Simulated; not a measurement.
## The substitutional impurity C_Si in Si (Fd-3m) at charge 0

How does the lattice of Si (Fd-3m) respond to C_Si at charge 0, and which states lie at the filling edge? The model is a cell of 64 host atoms with 1 Si taken out and 1 C put in.

Program: an electronic-structure code. Level of theory: plane-wave PAW DFT, PBE; relaxation and single points of a defect supercell. Results are calculated unless marked as measured.

### Step 1. The structure

The cell holds 64 atoms: 63 Si and 1 C. Cell: a = 10.940 Å, b = 10.940 Å, c = 10.940 Å, α = 90.0°, β = 90.0°, γ = 90.0°. It derives from Si (space group Fd-3m). Nearest the centre at fractional (0.500, 0.500, 0.500): C57 at 0.00 Å, Si16 at 2.37 Å, Si38 at 2.37 Å, Si23 at 2.37 Å, Si61 at 2.37 Å, Si28 at 3.87 Å, Si19 at 3.87 Å, Si12 at 3.87 Å.

As a file:

```xyz
64
Lattice="10.9396 0.0000 0.0000 0.0000 10.9396 0.0000 0.0000 0.0000 10.9396" Properties=species:S:1:pos:R:3 pbc="T T T"
Si    0.0000    0.0000    0.0000
Si    0.0000    2.7349    2.7349
Si    2.7349    0.0000    2.7349
Si    2.7349    2.7349    0.0000
Si    1.3675    1.3675    1.3675
Si    1.3675    4.1024    4.1024
Si    4.1024    1.3675    4.1024
Si    4.1024    4.1024    1.3675
Si    0.0000    0.0000    5.4698
Si    0.0000    2.7349    8.2047
Si    2.7349    0.0000    8.2047
Si    2.7349    2.7349    5.4698
Si    1.3675    1.3675    6.8373
Si    1.3675    4.1024    9.5722
Si    4.1024    1.3675    9.5722
Si    4.1024    4.1024    6.8373
Si    0.0000    5.4698    0.0000
Si    0.0000    8.2047    2.7349
Si    2.7349    5.4698    2.7349
Si    2.7349    8.2047    0.0000
Si    1.3675    6.8373    1.3675
Si    1.3675    9.5722    4.1024
Si    4.1024    6.8373    4.1024
Si    4.1024    9.5722    1.3675
Si    0.0000    5.4698    5.4698
Si    0.0000    8.2047    8.2047
Si    2.7349    5.4698    8.2047
Si    2.7349    8.2047    5.4698
Si    1.3675    6.8373    6.8373
Si    1.3675    9.5722    9.5722
Si    4.1024    6.8373    9.5722
Si    4.1024    9.5722    6.8373
Si    5.4698    0.0000    0.0000
Si    5.4698    2.7349    2.7349
Si    8.2047    0.0000    2.7349
Si    8.2047    2.7349    0.0000
Si    6.8373    1.3675    1.3675
Si    6.8373    4.1024    4.1024
Si    9.5722    1.3675    4.1024
Si    9.5722    4.1024    1.3675
Si    5.4698    0.0000    5.4698
Si    5.4698    2.7349    8.2047
Si    8.2047    0.0000    8.2047
Si    8.2047    2.7349    5.4698
Si    6.8373    1.3675    6.8373
Si    6.8373    4.1024    9.5722
Si    9.5722    1.3675    9.5722
Si    9.5722    4.1024    6.8373
Si    5.4698    5.4698    0.0000
Si    5.4698    8.2047    2.7349
Si    8.2047    5.4698    2.7349
Si    8.2047    8.2047    0.0000
Si    6.8373    6.8373    1.3675
Si    6.8373    9.5722    4.1024
Si    9.5722    6.8373    4.1024
Si    9.5722    9.5722    1.3675
C     5.4698    5.4698    5.4698
Si    5.4698    8.2047    8.2047
Si    8.2047    5.4698    8.2047
Si    8.2047    8.2047    5.4698
Si    6.8373    6.8373    6.8373
Si    6.8373    9.5722    9.5722
Si    9.5722    6.8373    9.5722
Si    9.5722    9.5722    6.8373
```

Known beforehand: the electronic dielectric constant, 12.98, and the static one, 12.98, from a response run on this crystal (DFPT, PBE) at that run's own cell.

The cell's shortest repeat is 10.9 Å.

The total moment is held at 2 μB.

### Step 2. Geometry, PBE

Random displacements of about 0.05 Å break the site symmetry at the start, so that the relaxation can reach a distorted minimum if there is one. Forces are taken at the zone centre alone. The moment is locked at 2 μB to get this spin state; other moments, where tried, are runs of their own.

Contents of q0_M2.relax_smeared/input.yaml:

```yaml
crystal:
  lattice:
    - [5.46982097, 0.0, 0.0]
    - [0.0, 5.46982097, 0.0]
    - [0.0, 0.0, 5.46982097]
  atoms:
    - { symbol: Si, position: [0.0, 0.0, 0.0] }
    - { symbol: Si, position: [0.0, 0.5, 0.5] }
    - { symbol: Si, position: [0.5, 0.0, 0.5] }
    - { symbol: Si, position: [0.5, 0.5, 0.0] }
    - { symbol: Si, position: [0.25, 0.25, 0.25] }
    - { symbol: Si, position: [0.25, 0.75, 0.75] }
    - { symbol: Si, position: [0.75, 0.25, 0.75] }
    - { symbol: Si, position: [0.75, 0.75, 0.25] }
  supercell: [2, 2, 2]
  defects: [{ substitution: { at: 56, symbol: C } }]
basis:
  ecutwfc: 420
  xc_grid: 2
hamiltonian:
  xc: pbe
kpoints:
  mp_grid: { grid: [1, 1, 1] }
magnetization:
  spin_polarized: true
  initial_magnetization: 2
  spin_locking: { lock_magnetization: hard }
scf:
  occupations: { method: fermi_dirac, width: 0.01 }
  max_iter: 60
output:
  forces: true
  charged_corrections: { epsilon: 12.98, static_epsilon: 12.98 }
relax:
  f_tol: 0.01
  max_steps: 80
  random_displacement: { amplitude: 0.05, seed: 558 }
checkpoint:
  write: "../q0_M2.relax_smeared.run"
  compress: false
  write_wavefunctions: true
  write_every: 100000
```

On the command line:

```sh
$ dft run input.yaml --threads 4 --pin off --max-ram 8478MiB --backend cpu --events-out ev --progress --plain --runs-dir out
```

Numbers of over 12 decimals in the logs are rounded to 6 here.

What it wrote:

```text
[... repeated set-up lines and file paths are left out, and long positions are rounded to six places ...]
Engine: dft, aarch64-unknown-linux-gnu
Pseudopotentials: kind: paw
Pseudopotential: Si, paw, valence charge 4, recommended cutoff 420 eV (normal), Si.paw
Pseudopotential: C, paw, valence charge 4, recommended cutoff 420 eV (normal), C.paw
Functional definition: PBE
  parameter kappa = 0.804
  parameter beta = 0.066725
  exchange = pbe_x(kappa = kappa, mu = beta*pi^2/3)
  correlation = pbe_c(beta = beta)
Crystal: 64 atoms, lattice volume = 1309.210 Å³
Basis set: ecut = 420 eV, 25677 PW (Γ), exchange–correlation on 150×150×150 points (8 copies of the dense FFT grid, shifted against one another)
Bands: 193, of which v1, the nominal top of the filled ones, is band 128 counted from 1 (127 counted from 0)
Symmetry: 1 space group operations
k-points: 1
Non-local potential: Si, projectors of the file, l = 0: 2, l = 1: 2, l = 2: 2
Non-local potential: C, projectors of the file, l = 0: 2, l = 1: 2, l = 2: 1
PAW form: soft (Blöchl's): semilocal exchange-correlation on the pseudo side does not see the compensation charge
PAW one-centre angular grid: Si, 110 points (default); XC on 64 Gauss nodes
PAW one-centre angular grid: C, 110 points (default); XC on 64 Gauss nodes
Initial density: superposition of atomic densities (chi_scale 0.1, normalization cell, long waves kept (reshape's long-wave potential 0.19 eV rms))
Starting moments: Σ|m| = 2 μB on 64 of 64 sites
Initial wavefunctions: pseudopotential atomic-orbital guess
Functional: x = pbe(κ = 0.804, μ = 0.219515), c = pbe(β = 0.066725)
SCF iter   1: F=—  HF=-40301.519144 eV  |F-HF|=—  |Δ(HF+E_count)|=         —  Δρ=2.33e-2 (↑2.33e-2 ↓2.33e-2)  dr2=2.87e1  dr2_m=1.28e-2  M=2.000 μB ∫|m|=2.000 μB  β_m=0.30  ethr=3.10e-3  ⟨swp⟩=7.0  Hψ=1936  notcnv=0  defer=42
preconditioner: auto → Resta (q_TF=auto, 2.079 Å⁻¹)  ε∞=5.2  [insulator: Δε(μ)=0.036 eV  Ē_g=7.977 eV  σ=0.010 eV  W_gap=0.71  n_scr=202 (ndim 8)  ℏωp=16.4 eV  f_vac=0.000  D(μ)=27.23/eV (n_scr^D=170)  ε∞_Penn≈5.2]
spin=Collinear: Resta preconditioning applied to the charge; magnetization (m = ρ↑ − ρ↓) channel mixes plain (no charge-response kernel on spin).
SCF iter   2: F=—  HF=-40298.719074 eV  |F-HF|=—  |Δ(HF+E_count)|=    2.80e0  Δρ=1.75e-2 (↑1.75e-2 ↓1.74e-2)  dr2=1.54e1  dr2_m=5.98e-3  M=2.000 μB ∫|m|=2.003 μB  β_m=0.65  ethr=3.10e-3  ⟨swp⟩=1.0  Hψ=444  notcnv=0  defer=44
SCF iter   3: F=—  HF=-40295.730407 eV  |F-HF|=—  |Δ(HF+E_count)|=    2.99e0  Δρ=4.91e-3 (↑4.80e-3 ↓4.91e-3)  dr2=2.82e0  dr2_m=1.48e-3  M=2.000 μB ∫|m|=2.053 μB  β_m=0.55  ethr=3.10e-3  ⟨swp⟩=2.0  Hψ=514  notcnv=0  defer=44
SCF iter   4: F=—  HF=-40295.401741 eV  |F-HF|=—  |Δ(HF+E_count)|=   3.29e-1  Δρ=1.20e-3 (↑1.20e-3 ↓1.18e-3)  dr2=9.40e-2  dr2_m=6.46e-5  M=2.000 μB ∫|m|=2.062 μB  β_m=0.65  ethr=1.10e-3  ⟨swp⟩=2.5  Hψ=677  notcnv=0  defer=108
SCF iter   5: F=—  HF=-40295.465741 eV  |F-HF|=—  |Δ(HF+E_count)|=   6.40e-2  Δρ=5.30e-4 (↑5.30e-4 ↓5.29e-4)  dr2=1.63e-2  dr2_m=6.80e-6  M=2.000 μB ∫|m|=2.064 μB  β_m=0.83  ethr=3.67e-5  ⟨swp⟩=3.0  Hψ=539  notcnv=0  defer=108
SCF iter   6: F=—  HF=-40295.490864 eV  |F-HF|=—  |Δ(HF+E_count)|=   2.51e-2  Δρ=7.93e-5 (↑7.89e-5 ↓7.93e-5)  dr2=5.72e-4  dr2_m=5.07e-7  M=2.000 μB ∫|m|=2.065 μB  β_m=0.86  ethr=6.38e-6  ⟨swp⟩=2.5  Hψ=566  notcnv=0  defer=108
SCF iter   7: F=—  HF=-40295.490996 eV  |F-HF|=—  |Δ(HF+E_count)|=   1.32e-4  Δρ=2.00e-5 (↑2.00e-5 ↓1.99e-5)  dr2=3.22e-5  dr2_m=4.55e-8  M=2.000 μB ∫|m|=2.065 μB  β_m=0.90  ethr=2.24e-7  ⟨swp⟩=2.0  Hψ=647  notcnv=0  defer=108
SCF iter   8: F=—  HF=-40295.491042 eV  |F-HF|=—  |Δ(HF+E_count)|=   4.65e-5  Δρ=5.07e-6 (↑5.07e-6 ↓4.94e-6)  dr2=3.12e-6  dr2_m=4.96e-9  M=2.000 μB ∫|m|=2.065 μB  β_m=0.89  ethr=1.26e-8  ⟨swp⟩=2.0  Hψ=535  notcnv=0  defer=108
SCF iter   9: F=-40295.491045 eV  HF=-40295.491044 eV  |F-HF|=1.06e-7  |Δ(HF+E_count)|=   2.09e-6  Δρ=1.38e-6 (↑1.38e-6 ↓1.30e-6)  dr2=2.01e-7  dr2_m=8.07e-10  M=2.000 μB ∫|m|=2.065 μB  ethr=9.77e-10  ⟨swp⟩=4.0  Hψ=901  notcnv=0
SCF 1 converged in 9 iterations: F = -40295.491045 eV  dr2 = 2.01e-7
  greatest PAW one-centre occupation: 0.688 electrons in one spin orbital (limit 2), on the C atom at site 56 (counted from 0), in its partial waves of l = 0
relax step   1: F+E_penalty+E_count = -40295.49104453 eV  Δ(F+E_penalty+E_count) = +0.000e0 eV  max|allowed force component| = 1.706e0 eV/Å  Δτ_max = 0.0000 Å  (9 SCF iters, dr2 threshold 2.50e-6 eV, accepted)
[... the SCF cycles and remarks between the steps are left out from here to the last step ...]
relax step   2: F+E_penalty+E_count = -40297.62550071 eV  Δ(F+E_penalty+E_count) = -2.134e0 eV  max|allowed force component| = 8.709e-1 eV/Å  Δτ_max = 0.1949 Å  (6 SCF iters, dr2 threshold 1.00e-4 eV, accepted)
relax step   3: F+E_penalty+E_count = -40298.18574119 eV  Δ(F+E_penalty+E_count) = -5.602e-1 eV  max|allowed force component| = 3.840e-1 eV/Å  Δτ_max = 0.1400 Å  (6 SCF iters, dr2 threshold 4.74e-5 eV, accepted)
relax step   4: F+E_penalty+E_count = -40298.24523582 eV  Δ(F+E_penalty+E_count) = -5.949e-2 eV  max|allowed force component| = 9.462e-2 eV/Å  Δτ_max = 0.0785 Å  (6 SCF iters, dr2 threshold 2.87e-5 eV, accepted)
relax step   5: F+E_penalty+E_count = -40298.21574142 eV  Δ(F+E_penalty+E_count) = +2.949e-2 eV  max|allowed force component| = 1.624e-1 eV/Å  Δτ_max = 0.0237 Å  (7 SCF iters, dr2 threshold 5.60e-7 eV, rejected (line search))
relax step   6: F+E_penalty+E_count = -40298.24846366 eV  Δ(F+E_penalty+E_count) = -3.228e-3 eV  max|allowed force component| = 7.815e-3 eV/Å  Δτ_max = 0.0118 Å  (8 SCF iters, accepted)
SCF iter   1: F=—  HF=-40298.249143 eV  |F-HF|=—  |Δ(HF+E_count)|=         —  Δρ=2.05e-5 (↑2.01e-5 ↓2.05e-5)  dr2=1.93e-5  dr2_m=7.59e-8  M=2.000 μB ∫|m|=2.100 μB  β_m=0.30  ethr=7.90e-8  ⟨swp⟩=4.5  Hψ=897  notcnv=0  defer=107
SCF iter   2: F=—  HF=-40298.248513 eV  |F-HF|=—  |Δ(HF+E_count)|=   6.30e-4  Δρ=1.46e-5 (↑1.43e-5 ↓1.46e-5)  dr2=8.64e-6  dr2_m=4.38e-8  M=2.000 μB ∫|m|=2.100 μB  β_m=0.62  ethr=7.55e-9  ⟨swp⟩=1.0  Hψ=444  notcnv=0  defer=107
SCF iter   3: F=—  HF=-40298.248512 eV  |F-HF|=—  |Δ(HF+E_count)|=   8.21e-7  Δρ=3.07e-6 (↑3.07e-6 ↓3.01e-6)  dr2=4.54e-7  dr2_m=4.29e-9  M=2.000 μB ∫|m|=2.100 μB  β_m=0.64  ethr=3.38e-9  ⟨swp⟩=2.0  Hψ=485  notcnv=0  defer=107
iter 4 did not close the SCF: its close was put off for a magnetic moment that had not settled (scf_convergence_deferred on its scf_iter line)
SCF iter   4: F=-40298.248512 eV  HF=-40298.248512 eV  |F-HF|=4.69e-9  |Δ(HF+E_count)|=   2.82e-9  Δρ=7.18e-7 (↑7.18e-7 ↓6.90e-7)  dr2=3.32e-8  dr2_m=7.62e-10  M=2.000 μB ∫|m|=2.100 μB  β_m=0.71  ethr=3.91e-11  ⟨swp⟩=5.0  Hψ=1168  notcnv=0
SCF iter   5: F=-40298.248512 eV  HF=-40298.248512 eV  |F-HF|=1.22e-9  |Δ(HF+E_count)|=   6.40e-9  Δρ=2.50e-7 (↑2.50e-7 ↓2.13e-7)  dr2=3.45e-9  dr2_m=1.46e-10  M=2.000 μB ∫|m|=2.100 μB  ethr=1.30e-11  ⟨swp⟩=1.0  Hψ=932  notcnv=0
SCF 7 converged in 5 iterations: F = -40298.248512 eV  dr2 = 3.45e-9
relax step   7: F+E_penalty+E_count = -40298.24851245 eV  Δ(F+E_penalty+E_count) = -4.879e-5 eV  max|allowed force component| = 3.513e-3 eV/Å  Δτ_max = 0.0012 Å  (5 SCF iters, accepted)
NSCF: frozen V_eff on 1 k-points
the band table was solved once a step of the walk had ended and its energy, with any forces and stress, was formed, with the checks that follow a solve (2143 applications of the Hamiltonian). They found nothing against the state; [...]
SCF converged after 5 iterations
Magnetization: 2.0000 μB (129.0000 up, 127.0000 down)
Absolute magnetization: 2.1042 μB (∫|ρ↑−ρ↓|, with the PAW one-centre terms)
Spin contamination: 0.0014 ħ² per cell (⟨S²⟩ above its minimum at these occupations)
Per-site moments (μB) at R_I (Å): [(0.00896061, 0.976215), (0.00884162, 0.974896), (0.00905036, 0.974851), [... 61 left out ...]
Free energy (F): -40298.248512 eV
Harris-Foulkes:  -40298.248512 eV  (|F-HF|=1.22e-9)
Internal energy: -40298.247709 eV  (E = F + TS)
E sigma→0 (E₀):  -40298.248111 eV
Entropy (-TS):   -0.000803 eV (-0.013 meV/atom)
Fermi energy:    6.279635 (↑ 6.577521, ↓ 6.010810) eV
--- Per-component energies (eV) ---
  E_band       = 251.196351
  E_kinetic    = 2612.825707
  E_local      = -1958.550985  (includes V_loc(G=0)·N_el)
  E_nonlocal   = 1645.486119
  E_hartree    = 549.557886
  E_xc         = -3509.782499
  E_vxc        = -2985.255584  (∫ρ·V_xc dr)
  E_paw        = -32403.883870  (= ΣΔE_a)
  E_vpaw       = -162.425278  (= ΣTr[D̂ρ^β])
  E_aug_tail   = 0.000396  (compensation charges beyond the density's cutoff)
  E_ewald      = -7233.900463
  E_smearing   = -0.000803  (= −TS)
  E_closure    = 0.000000  (closes the sum)
  Σ components = -40298.248512   (vs F -40298.248512, Δ=0.00e0)
--- Forces (eV/Å), atoms counted from 1 ---
  atom   1  Si     0.00038576     0.00019195     0.00007558
  atom   2  Si     0.00004444     0.00001484    -0.00025026
  [... 9 atoms left out ...]
  atom  12  Si     0.00020069     0.00039977     0.00051453
  [... 3 atoms left out ...]
  atom  16  Si     0.00018817    -0.00068436    -0.00006056
  [... 2 atoms left out ...]
  atom  19  Si     0.00094822     0.00000761     0.00068411
  [... 3 atoms left out ...]
  atom  23  Si     0.00278251    -0.00264308     0.00169246
  [... 4 atoms left out ...]
  atom  28  Si     0.00015019     0.00008415     0.00034468
  [... 9 atoms left out ...]
  atom  38  Si     0.00050332    -0.00059082    -0.00081694
  [... 3 atoms left out ...]
  atom  42  Si     0.00027020    -0.00026915    -0.00071662
  [... 1 atom left out ...]
  atom  44  Si     0.00000820    -0.00014546     0.00022335
  [... 12 atoms left out ...]
  atom  57  C     -0.00351287     0.00247537    -0.00152757
  [... 3 atoms left out ...]
  atom  61  Si     0.00121035     0.00035542     0.00049573
  [... 3 atoms left out ...]
  max |Σ_I F_I| component: 6.63e-7 eV/Å
--- Band table (eV) ---
  k-point 0 ↑: bands = ["-6.5812", "-5.6275", "-4.7591", "-4.7591", [... 185 left out ...] "10.5475", "10.6491", "10.6491", "10.6508"]
  k-point 0 ↓: bands = ["-6.5064", "-5.5949", "-4.7250", "-4.7250", [... 185 left out ...] "10.5879", "10.6830", "10.6830", "10.6879"]
--- Relaxed structure (7 steps of the walk, 6 accepted, 0 SCFs on fresh bases) ---
  F+E_penalty+E_count = -40298.24851245 eV   max|allowed force component| = 3.513e-3 eV/Å
  atoms:
    - { symbol: Si, position: [-0.000825, 0.000550, 0.000449] }
    - { symbol: Si, position: [-0.001753, 0.250929, 0.250855] }
    [... 9 atoms left out ...]
    - { symbol: Si, position: [0.255761, 0.257052, 0.501181] }
    [... 3 atoms left out ...]
    - { symbol: Si, position: [0.392483, 0.392482, 0.607162] }
    [... 2 atoms left out ...]
    - { symbol: Si, position: [0.255712, 0.501285, 0.256966] }
    [... 3 atoms left out ...]
    - { symbol: Si, position: [0.392436, 0.607281, 0.392370] }
    [... 4 atoms left out ...]
    - { symbol: Si, position: [0.255451, 0.744271, 0.499466] }
    [... 9 atoms left out ...]
    - { symbol: Si, position: [0.606982, 0.392768, 0.392666] }
    [... 3 atoms left out ...]
    - { symbol: Si, position: [0.498447, 0.257081, 0.743916] }
    [... 1 atom left out ...]
    - { symbol: Si, position: [0.742675, 0.257049, 0.499979] }
    [... 12 atoms left out ...]
    - { symbol: C, position: [0.498928, 0.500806, 0.500718] }
    [... 3 atoms left out ...]
    - { symbol: Si, position: [0.607236, 0.607253, 0.607155] }
    [... 3 atoms left out ...]
```

Run time: 84 s. Hardware: 4 threads of Arm Neoverse V1, shared host; peak memory 1.7 GiB; 5.5 min of CPU time.

Step by step:

```
step  energy less that of the first step (eV)  largest force component (eV/Å)
   1                                   0.0000                          1.7060
   2                                  -2.1345                          0.8709
   3                                  -2.6947                          0.3840
   4                                  -2.7542                          0.0946
   5                                  -2.7247                          0.1624
   6                                  -2.7574                          0.0078
   7                                  -2.7575                          0.0035
```

Relaxation step 5 was tried and not accepted.

The atoms that moved most (Å, from the sites as typed, ahead of the random displacement, the mean shift of all atoms taken out):

```
atom      dx      dy      dz  length
Si61  -0.189  -0.197  -0.197   0.336
Si16   0.197   0.189  -0.197   0.336
Si23   0.196  -0.196   0.189   0.336
Si38  -0.192   0.192   0.192   0.332
Si34   0.002   0.075   0.075   0.106
Si44  -0.075   0.075  -0.002   0.106
Si51  -0.075  -0.002   0.074   0.105
Si59  -0.075   0.012  -0.068   0.102
```

The largest force component ends at 0.0035 eV/Å, within the tolerance of 0.01 eV/Å. The energy fell by 2.76 eV, counted from the randomly displaced start.

Neighbours of C57 at the end:

```
atom  distance (Å)
Si61         2.029
Si16         2.029
Si23         2.029
Si38         2.047
Si27         3.766
Si59         3.766
Si60         3.766
Si58         3.767
Si12         3.767
Si42         3.767
Si50         3.767
Si28         3.767
Si19         3.767
Si44         3.771
Si34         3.771
Si51         3.771
```

(Part 1 of 2 ends here.)

[Logs are printed without paths, hosts, clocks, repeated set-up lines and the standing remarks that a program may print on its own settings, such as how far it seeks lower states.]

[Hosts, paths, dates, database ids (printed as entryN), source tags and the programs' standing remarks are cut or masked in the printed files.]

[A defect's name tells the site on which it was built; relaxed atoms can leave that site.]

[For some hosts the program warned that the k-mesh of the response run may be too coarse for force constants and the static dielectric constant; such warnings are not shown here.]
